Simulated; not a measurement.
**Polarisability and absorbance of two-dimensional SrH2O2 (model structure)**

Aim: how much light one layer of SrH2O2 (model structure) absorbs, and at which energies. The structure is a model built here, which may or may not match a known phase.

Calculated with an electronic-structure code; DFT, PBE, plane-wave PAW, default files, scalar-relativistic, independent-particle optical response without local fields.

### 1. Set-up

The cell holds 5 atoms: 1 Sr, 2 O and 2 H. Its edges and angles: a = 3.801 Å, b = 3.801 Å, c = 32.465 Å, α = 90.0°, β = 90.0°, γ = 59.2°. All Ca replaced by Sr in a single layer of CaH2O2. Vacuum lies along c. The height across the vacuum is the one that the program set for its solve, not the one typed.

### 2. Relaxation

The structure was built or cut out here, so it is relaxed before any spectrum is computed.

This step: DFT, PBE, plane-wave PAW, default files, scalar-relativistic, relaxation.

Input file input.yaml:

```yaml
crystal:
  lattice:
    - [3.80118801, 0.0, 0.0]
    - [1.94411351, 3.26641286, 0.0]
    - [0.0, 0.0, 20.14121473]
  atoms:
    - { symbol: Sr, position: [0.32933318, 0.33209018, 0.5] }
    - { symbol: O, position: [0.0, 0.0, 0.55946762] }
    - { symbol: O, position: [0.66142336, 0.66142336, 0.44053238] }
    - { symbol: H, position: [0.91172372, 0.08850572, 0.60755572] }
    - { symbol: H, position: [0.57291764, 0.74969964, 0.39244428] }
  periodic: [true, true, false]
kpoints:
  mp_grid: { grid: [8, 8, 1] }
scf:
  occupations: { method: fermi_dirac, width: 0.05 }
hamiltonian:
  xc: pbe
  pseudopotentials: { kind: paw }
output:
  forces: true
  stress: true
relax:
  f_tol: 0.02
  max_steps: 50
  cell: {}
```

The run is started by

```sh
$ dft run input.yaml --threads 4 --pin off --max-ram 8192MiB --backend cpu --events-out ev --progress --plain --runs-dir out
```

Numbers of over 12 decimals in the logs are rounded to 6 here.

What it wrote:

```text
Warning: crystal.periodic: the lattice vector that does not repeat stood 0.000° off the slab's normal, 20.141 Å along it as the deck builds it. The run solves the slab on a vector along the normal, 32.465 Å long, with every atom where it was (on the deck's vector they left 15.81 Å outside them, and the widest stretch free of ions among them is 1.20 Å). A fractional position that the run reports is one of the run's ce [...]
crystal.periodic: the lattice vector that does not repeat stood 0.000° off the slab's normal, 20.141 Å along it as the deck builds it. The run solves the slab on a vector along the normal, 32.465 Å long, with every atom where it was (on the deck's vector they left 15.81 Å outside them, and the widest stretch free of ions among them is 1.20 Å). A fractional position that the run reports is one of the run's cell, which [...]
Engine: dft, x86_64-unknown-linux-gnu
Pseudopotentials: kind: paw
Pseudopotential: Sr, paw, valence charge 10, recommended cutoff 420 eV (normal), Sr.paw
Pseudopotential: O, paw, valence charge 6, recommended cutoff 420 eV (normal), O.paw
Pseudopotential: H, paw, valence charge 1, recommended cutoff 420 eV (normal), H.paw
Functional definition: PBE
  parameter kappa = 0.804
  parameter beta = 0.066725
  exchange = pbe_x(kappa = kappa, mu = beta*pi^2/3)
  correlation = pbe_c(beta = beta)
Crystal: 5 atoms, lattice volume = 403.096 Å³
Basis set: ecut = 420 eV, 7901 PW (Γ), exchange–correlation on 54×54×450 points (8 copies of the dense FFT grid, shifted against one another)
Bands: 17, of which v1, the nominal top of the filled ones, is band 12 counted from 1 (11 counted from 0)
Symmetry: 2 space group operations
Space group: C2 (ITA 5), of the structure as read, at distance tolerance 7.4e-5 Å
k-points: 21 of 64 (time reversal used)
Non-local potential: Sr, projectors of the file, l = 0: 3, l = 1: 2, l = 2: 2
Non-local potential: O, projectors of the file, l = 0: 2, l = 1: 2, l = 2: 1
Non-local potential: H, projectors of the file, l = 0: 2, l = 1: 1
PAW form: soft (Blöchl's): semilocal exchange-correlation on the pseudo side does not see the compensation charge
PAW one-centre angular grid: Sr, 110 points (default); XC on 64 Gauss nodes
PAW one-centre angular grid: O, 110 points (default); XC on 64 Gauss nodes
PAW one-centre angular grid: H, 110 points (default); XC on 64 Gauss nodes
Initial density: superposition of atomic densities (neutral atoms: chi_scale 0, normalization atom), corrected by the library's trained network
Initial wavefunctions: pseudopotential atomic-orbital guess
Functional: x = pbe(κ = 0.804, μ = 0.219515), c = pbe(β = 0.066725)
SCF iter   1: F=—  HF=-4714.751700 eV  |F-HF|=—  |Δ(HF+E_count)|=         —  Δρ=1.12e-3  dr2=4.92e-3  ethr=1.77e-3  ⟨swp⟩=11.9  Hψ=3152  notcnv=0
preconditioner: auto → none  [insulator: Δε(μ)=3.671 eV  Ē_g=14.008 eV  σ=0.050 eV  W_gap=1.00  n_scr=16 (ndim 8)  ℏωp=8.7 eV  f_vac=0.806  D(μ)=0.00/eV (n_scr^D=0)  ε∞_Penn≈1.4]
SCF iter   2: F=—  HF=-4714.753592 eV  |F-HF|=—  |Δ(HF+E_count)|=   1.89e-3  Δρ=3.08e-4  dr2=7.23e-4  ethr=2.05e-5  ⟨swp⟩=4.0  Hψ=1085  notcnv=0  defer=18
SCF iter   3: F=—  HF=-4714.753551 eV  |F-HF|=—  |Δ(HF+E_count)|=   4.06e-5  Δρ=2.12e-4  dr2=1.18e-4  ethr=3.01e-6  ⟨swp⟩=2.1  Hψ=484  notcnv=0  defer=18
SCF iter   4: F=—  HF=-4714.753698 eV  |F-HF|=—  |Δ(HF+E_count)|=   1.46e-4  Δρ=1.92e-4  dr2=1.22e-4  ethr=4.93e-7  ⟨swp⟩=2.9  Hψ=680  notcnv=0  defer=20
SCF iter   5: F=—  HF=-4714.753676 eV  |F-HF|=—  |Δ(HF+E_count)|=   2.16e-5  Δρ=3.18e-5  dr2=5.18e-6  ethr=4.93e-7  ⟨swp⟩=2.1  Hψ=478  notcnv=0  defer=20
SCF iter   6: F=—  HF=-4714.753680 eV  |F-HF|=—  |Δ(HF+E_count)|=   3.78e-6  Δρ=6.07e-6  dr2=1.43e-7  ethr=2.16e-8  ⟨swp⟩=3.6  Hψ=794  notcnv=0  defer=21
SCF iter   7: F=-4714.753680 eV  HF=-4714.753680 eV  |F-HF|=2.94e-8  |Δ(HF+E_count)|=   1.28e-7  Δρ=2.11e-6  dr2=1.76e-8  ethr=4.17e-10  ⟨swp⟩=6.2  Hψ=1528  notcnv=0
SCF 1 converged in 7 iterations: F = -4714.753680 eV  dr2 = 1.76e-8
  greatest PAW one-centre occupation: 0.987 electrons in one spin orbital (limit 2), on the Sr atom at site 0 (counted from 0), in its partial waves of l = 0
relax step   1: F+E_penalty+E_count = -4714.75368000 eV  Δ(F+E_penalty+E_count) = +0.000e0 eV  max|allowed force component| = 2.334e0 eV/Å  Δτ_max = 0.0000 Å  P = +1.844 N/m  Ω = 403.096 Å³  fix = [c, alpha, beta]  reactions: c +0.000 N/m; alpha +0.000, beta +0.000 N/m/rad  (7 SCF iters, dr2 threshold 1.00e-7 eV, accepted)
Crystal: 5 atoms, lattice volume = 416.656 Å³
Basis set: ecut = 420 eV, 8145 PW (Γ), exchange–correlation on 54×54×450 points (8 copies of the dense FFT grid, shifted against one another)
Initial density: handed on by an earlier stage of this run
Initial wavefunctions: those handed on with the density
iter 1 solved again at ethr=1.06e-3 eV; its pass at ethr=3.10e-3 eV (dr2=2.55e-1 eV) is discarded
SCF iter   1: F=—  HF=-4714.873474 eV  |F-HF|=—  |Δ(HF+E_count)|=         —  Δρ=1.12e-2  dr2=2.53e-1  ethr=1.06e-3  ⟨swp⟩=1.0  Hψ=2866  notcnv=0
preconditioner: auto → none  [insulator: Δε(μ)=3.538 eV  Ē_g=13.817 eV  σ=0.050 eV  W_gap=1.00  n_scr=16 (ndim 8)  ℏωp=8.5 eV  f_vac=0.806  D(μ)=0.00/eV (n_scr^D=0)  ε∞_Penn≈1.4]
SCF iter   2: F=—  HF=-4714.832751 eV  |F-HF|=—  |Δ(HF+E_count)|=   4.07e-2  Δρ=4.68e-3  dr2=3.16e-2  ethr=1.05e-3  ⟨swp⟩=3.5  Hψ=669  notcnv=0
SCF iter   3: F=—  HF=-4714.837678 eV  |F-HF|=—  |Δ(HF+E_count)|=   4.93e-3  Δρ=2.12e-3  dr2=1.07e-2  ethr=1.32e-4  ⟨swp⟩=4.0  Hψ=849  notcnv=0
SCF iter   4: F=—  HF=-4714.837455 eV  |F-HF|=—  |Δ(HF+E_count)|=   2.23e-4  Δρ=9.49e-4  dr2=2.49e-3  ethr=4.45e-5  ⟨swp⟩=2.0  Hψ=652  notcnv=0
SCF iter   5: F=—  HF=-4714.837034 eV  |F-HF|=—  |Δ(HF+E_count)|=   4.21e-4  Δρ=1.58e-4  dr2=4.15e-5  ethr=1.04e-5  ⟨swp⟩=2.1  Hψ=533  notcnv=0
SCF iter   6: F=—  HF=-4714.837045 eV  |F-HF|=—  |Δ(HF+E_count)|=   1.14e-5  Δρ=3.21e-5  dr2=1.92e-6  ethr=1.73e-7  ⟨swp⟩=2.2  Hψ=617  notcnv=0
SCF iter   7: F=-4714.837046 eV  HF=-4714.837046 eV  |F-HF|=2.10e-9  |Δ(HF+E_count)|=   9.92e-7  Δρ=5.04e-6  dr2=5.87e-8  ethr=2.08e-9  ⟨swp⟩=6.9  Hψ=1636  notcnv=0
SCF 2 converged in 7 iterations: F = -4714.837046 eV  dr2 = 5.87e-8
relax step   2: F+E_penalty+E_count = -4714.83704631 eV  Δ(F+E_penalty+E_count) = -8.337e-2 eV  max|allowed force component| = 2.144e0 eV/Å  Δτ_max = 0.1946 Å  P = +0.301 N/m  Ω = 416.656 Å³  energy of the carried Pulay correction = -6.865e-3 eV  fix = [c, alpha, beta]  reactions: c +0.000 N/m; alpha +0.000, beta +0.000 N/m/rad  (7 SCF iters, dr2 threshold 5.00e-7 eV, accepted)
Crystal: 5 atoms, lattice volume = 411.452 Å³
[...]
SCF iter   5: F=—  HF=-4714.687670 eV  |F-HF|=—  |Δ(HF+E_count)|=   1.53e-4  Δρ=8.78e-5  dr2=1.10e-5  ethr=2.28e-6  ⟨swp⟩=2.2  Hψ=535  notcnv=0  defer=7
SCF iter   6: F=—  HF=-4714.687671 eV  |F-HF|=—  |Δ(HF+E_count)|=   3.70e-7  Δρ=1.23e-5  dr2=3.08e-7  ethr=2.08e-9  ⟨swp⟩=5.6  Hψ=2025  notcnv=0
SCF iter   7: F=-4714.687671 eV  HF=-4714.687671 eV  |F-HF|=4.91e-11  |Δ(HF+E_count)|=   5.68e-8  Δρ=2.17e-6  dr2=9.62e-9  ethr=1.28e-9  ⟨swp⟩=3.5  Hψ=1532  notcnv=0
SCF 3 converged in 7 iterations: F = -4714.687671 eV  dr2 = 9.62e-9
relax step   3: F+E_penalty+E_count = -4714.68767092 eV  Δ(F+E_penalty+E_count) = +1.494e-1 eV  max|allowed force component| = 4.193e0 eV/Å  Δτ_max = 0.1694 Å  P = +1.318 N/m  Ω = 411.452 Å³  energy of the carried Pulay correction = -4.257e-3 eV  fix = [c, alpha, beta]  (7 SCF iters, dr2 threshold 5.00e-7 eV, rejected (line search))
[...]
relax step   4: F+E_penalty+E_count = -4714.95924196 eV  Δ(F+E_penalty+E_count) = -1.222e-1 eV  max|allowed force component| = 5.028e-1 eV/Å  Δτ_max = 0.0825 Å  P = +0.459 N/m  Ω = 418.742 Å³  energy of the carried Pulay correction = -7.901e-3 eV  fix = [c, alpha, beta]  reactions: c +0.000 N/m; alpha +0.000, beta +0.000 N/m/rad  (9 SCF iters, accepted)
[...]
relax step   5: F+E_penalty+E_count = -4714.97027492 eV  Δ(F+E_penalty+E_count) = -1.103e-2 eV  max|allowed force component| = 1.423e-2 eV/Å  Δτ_max = 0.0598 Å  P = -0.056 N/m  Ω = 427.160 Å³  energy of the carried Pulay correction = -1.203e-2 eV  fix = [c, alpha, beta]  reactions: c -0.000 N/m; alpha -0.000, beta -0.000 N/m/rad  (6 SCF iters, dr2 threshold 5.00e-7 eV, accepted)
[...]
relax step   6: F+E_penalty+E_count = -4714.97089148 eV  Δ(F+E_penalty+E_count) = -6.166e-4 eV  max|allowed force component| = 2.222e-3 eV/Å  Δτ_max = 0.0101 Å  P = -0.008 N/m  Ω = 426.483 Å³  energy of the carried Pulay correction = -1.170e-2 eV  fix = [c, alpha, beta]  reactions: c +0.000 N/m; alpha -0.000, beta -0.000 N/m/rad  (6 SCF iters, dr2 threshold 1.20e-8 eV, accepted)
[...]
relax step   7: F+E_penalty+E_count = -4714.98790954 eV  Δ(F+E_penalty+E_count) = -1.702e-2 eV  max|allowed force component| = 4.698e-3 eV/Å  Δτ_max = 0.0000 Å  P = +0.233 N/m  Ω = 426.483 Å³  fix = [c, alpha, beta]  reactions: c +0.000 N/m; alpha +0.000, beta +0.000 N/m/rad  stress off target by 2.77e-1 N/m on what of the cell is left free  SCF on the basis re-selected at this cell (its energy is not comparable with the rows above)  (7 SCF iters)
[...]
relax step   8: F+E_penalty+E_count = -4714.98726896 eV  Δ(F+E_penalty+E_count) = +6.406e-4 eV  max|allowed force component| = 9.663e-4 eV/Å  Δτ_max = 0.0056 Å  P = +0.050 N/m  Ω = 429.363 Å³  energy of the carried Pulay correction = -1.483e-3 eV  fix = [c, alpha, beta]  reactions: c +0.000 N/m; alpha +0.000, beta +0.000 N/m/rad  (5 SCF iters, dr2 threshold 9.33e-8 eV, accepted)
[...]
relax step   9: F+E_penalty+E_count = -4714.98688139 eV  Δ(F+E_penalty+E_count) = +3.876e-4 eV  max|allowed force component| = 4.407e-3 eV/Å  Δτ_max = 0.0021 Å  P = +0.005 N/m  Ω = 430.174 Å³  energy of the carried Pulay correction = -1.914e-3 eV  fix = [c, alpha, beta]  reactions: c +0.000 N/m; alpha +0.000, beta +0.000 N/m/rad  (6 SCF iters, dr2 threshold 4.03e-9 eV, accepted)
iter 1 solved again at ethr=2.16e-6 eV; its pass at ethr=3.10e-3 eV (dr2=5.19e-4 eV) is discarded
SCF iter   1: F=—  HF=-4714.987813 eV  |F-HF|=—  |Δ(HF+E_count)|=         —  Δρ=4.94e-5  dr2=6.99e-7  ethr=2.16e-6  ⟨swp⟩=4.6  Hψ=4443  notcnv=0
eigensolver tolerance schedule: the retry pair's looser diagonalisation over-reported the residual by 741.64 of it (diagonalisation noise at 1.07 of the residual, at the tolerance the schedule requests for it); recorded, not acted on — ethr = c·dr2/N_el stays at c = 1.0e-1
preconditioner: auto → none  [insulator: Δε(μ)=3.712 eV  Ē_g=13.983 eV  σ=0.050 eV  W_gap=1.00  n_scr=16 (ndim 8)  ℏωp=8.4 eV  f_vac=0.812  D(μ)=0.00/eV (n_scr^D=0)  ε∞_Penn≈1.4]
SCF iter   2: F=—  HF=-4714.988543 eV  |F-HF|=—  |Δ(HF+E_count)|=   7.30e-4  Δρ=2.43e-5  dr2=2.30e-7  ethr=2.91e-9  ⟨swp⟩=4.0  Hψ=911  notcnv=0
SCF iter   3: F=—  HF=-4714.988847 eV  |F-HF|=—  |Δ(HF+E_count)|=   3.04e-4  Δρ=1.06e-5  dr2=7.28e-8  ethr=9.58e-10  ⟨swp⟩=2.1  Hψ=642  notcnv=0  defer=1
SCF iter   4: F=—  HF=-4714.988958 eV  |F-HF|=—  |Δ(HF+E_count)|=   1.11e-4  Δρ=1.16e-6  dr2=2.28e-9  ethr=3.03e-10  ⟨swp⟩=2.3  Hψ=627  notcnv=0  defer=1
SCF iter   5: F=—  HF=-4714.988961 eV  |F-HF|=—  |Δ(HF+E_count)|=   3.06e-6  Δρ=2.75e-7  dr2=8.51e-11  ethr=9.48e-12  ⟨swp⟩=3.9  Hψ=733  notcnv=0  defer=2
SCF iter   6: F=-4714.988962 eV  HF=-4714.988962 eV  |F-HF|=3.17e-8  |Δ(HF+E_count)|=   3.91e-7  Δρ=4.60e-8  dr2=4.58e-12  ethr=1.00e-12  ⟨swp⟩=10.0  Hψ=2341  notcnv=0
SCF 10 converged in 6 iterations: F = -4714.988962 eV  dr2 = 4.58e-12
relax step  10: F+E_penalty+E_count = -4714.98896156 eV  Δ(F+E_penalty+E_count) = -2.080e-3 eV  max|allowed force component| = 4.734e-3 eV/Å  Δτ_max = 0.0000 Å  P = +0.015 N/m  Ω = 430.174 Å³  fix = [c, alpha, beta]  reactions: c +0.000 N/m; alpha +0.000, beta +0.000 N/m/rad  stress off target by 1.99e-2 N/m on what of the cell is left free  SCF on the basis re-selected at this cell (its energy is not comparable with the rows above)  (6 SCF iters)
basis re-selected at this cell: Δ(F+E_penalty+E_count) = -2.080e-3 eV, ΔP = +0.010 N/m vs the last step (what re-selecting the basis moved, of the pressure what is left beyond the Pulay correction that the steps carried, after the strain that the cell walked since its last selection, with what the two solves' SCF thresholds leave and, on support functions, any second-order correction that the steps lacked; it is no m [...]
SCF converged after 6 iterations
Free energy (F): -4714.988962 eV
Harris-Foulkes:  -4714.988962 eV  (|F-HF|=3.17e-8)
Internal energy: -4714.988962 eV  (E = F + TS)
E sigma→0 (E₀):  -4714.988962 eV
Fermi energy:    -3.097766 eV
--- Per-component energies (eV) ---
  E_band       = -353.170917
  E_kinetic    = 625.172682
  E_local      = -28409.566516  (includes V_loc(G=0)·N_el)
  E_nonlocal   = 301.959483
  E_hartree    = 13808.941252
  E_xc         = -339.825066
  E_vxc        = -374.568239  (∫ρ·V_xc dr)
  E_paw        = -3012.385330  (= ΣΔE_a)
  E_vpaw       = -114.053352  (= ΣTr[D̂ρ^β])
  E_aug_tail   = 0.002375  (compensation charges beyond the density's cutoff)
  E_ewald      = 12310.712158
  E_smearing   = -0.000000  (= −TS)
  E_closure    = -0.000000  (closes the sum)
  Σ components = -4714.988962   (vs F -4714.988962, Δ=0.00e0)
--- Forces (eV/Å), atoms counted from 1 ---
  atom   1  Sr    -0.00015113     0.00026582    -0.00000000
  atom   2  O      0.00029953    -0.00001212     0.00473354
  atom   3  O     -0.00014278    -0.00026359    -0.00473354
  atom   4  H     -0.00003079    -0.00001097    -0.00306987
  atom   5  H      0.00002517     0.00002084     0.00306987
  max |Σ_I F_I| component: 1.82e-8 eV/Å
--- 2D stress c σ (N/m, compression-positive) ---
        0.011876      -0.004574       0.000000
       -0.004574       0.017321      -0.000000
        0.000000      -0.000000       0.000000
  P = ½ c Tr σ = 0.0146 N/m
--- Relaxed structure (8 steps of the walk, 7 accepted, 2 SCFs on fresh bases) ---
  F+E_penalty+E_count = -4714.98896156 eV   max|allowed force component| = 4.734e-3 eV/Å   (the final SCF, on the basis selected at the relaxed cell)
  cell:  # Å, volume = 430.1744 Å³
    - [3.911835, -0.025306, 0]
    - [1.978958, 3.374437, 0]
    - [0, 0, 32.465211]
  atoms:
    - { symbol: Sr, position: [0.295091, 0.366332, 0.310197] }
    - { symbol: O, position: [-0.038237, 0.033045, 0.346615] }
    - { symbol: O, position: [0.628378, 0.699660, 0.273779] }
    - { symbol: H, position: [0.961793, 0.033051, 0.376426] }
    - { symbol: H, position: [0.628373, 0.699630, 0.243967] }
```

Elapsed: 17 s, on 4 threads of Intel Xeon 6975P-C (Granite Rapids), shared host; peak memory 0.72 GiB.

With the open boundary the program solves in a cell lengthened to 32.5 Å along the normal; volumes below are of that cell.

Step by step:

| step | energy less that of the first step (eV) | largest force component (eV/Å) | volume (Å³) |
| --- | --- | --- | --- |
| 1 | 0.0000 | 2.3342 | 403.10 |
| 2 | -0.0834 | 2.1442 | 416.66 |
| 3 | 0.0660 | 4.1933 | 411.45 |
| 4 | -0.2056 | 0.5028 | 418.74 |
| 5 | -0.2166 | 0.0142 | 427.16 |
| 6 | -0.2172 | 0.0022 | 426.48 |
| 7* | -0.2342 | 0.0047 | 426.48 |
| 8 | -0.2336 | 0.0010 | 429.36 |
| 9 | -0.2332 | 0.0044 | 430.17 |
| 10* | -0.2353 | 0.0047 | 430.17 |

Relaxation steps marked * repeat the geometry before them on a plane-wave basis chosen anew for their cell, so energy and pressure can jump there. Relaxation step 3 was tried and not accepted.

The run keeps the 2 symmetry operations that it works with, so distortions that break them were not tested.

| cell as run | before | after | change |
| --- | --- | --- | --- |
| a (Å) | 3.801 | 3.912 | +2.9 % |
| b (Å) | 3.801 | 3.912 | +2.9 % |
| γ (°) | 59.24 | 59.98 | +1.3 % |

The atoms that moved most (Å, along periodic axes as changes of fractional coordinates times the final cell, across vacuum about the mean position):

```
atom      dx      dy      dz  length
  H5   0.118  -0.170   0.016   0.208
  H4   0.086  -0.188  -0.016   0.208
  O2  -0.084   0.112  -0.015   0.141
  O3  -0.054   0.130   0.015   0.141
 Sr1  -0.066   0.116   0.000   0.134
```

The relaxed structure:

```xyz
5
Lattice="3.9118 -0.0253 0.0000 1.9790 3.3744 0.0000 0.0000 0.0000 32.4652" Properties=species:S:1:pos:R:3
Sr    1.8793    1.2287   10.0706
O    -0.0842    0.1125   11.2529
O     3.8427    2.3451    8.8883
H     3.8278    0.0872   12.2208
H     3.8426    2.3450    7.9204
```

The relaxation ends with a largest force component of 0.0047 eV/Å.

(Continued in part 2 of 3.)

[Logs are printed without paths, hosts, clocks, repeated set-up lines and the standing remarks that a program may print on its own settings, such as how far it seeks lower states.]

[Hosts, paths, dates, database ids (printed as entryN), source tags and the programs' standing remarks are cut or masked in the printed files.]
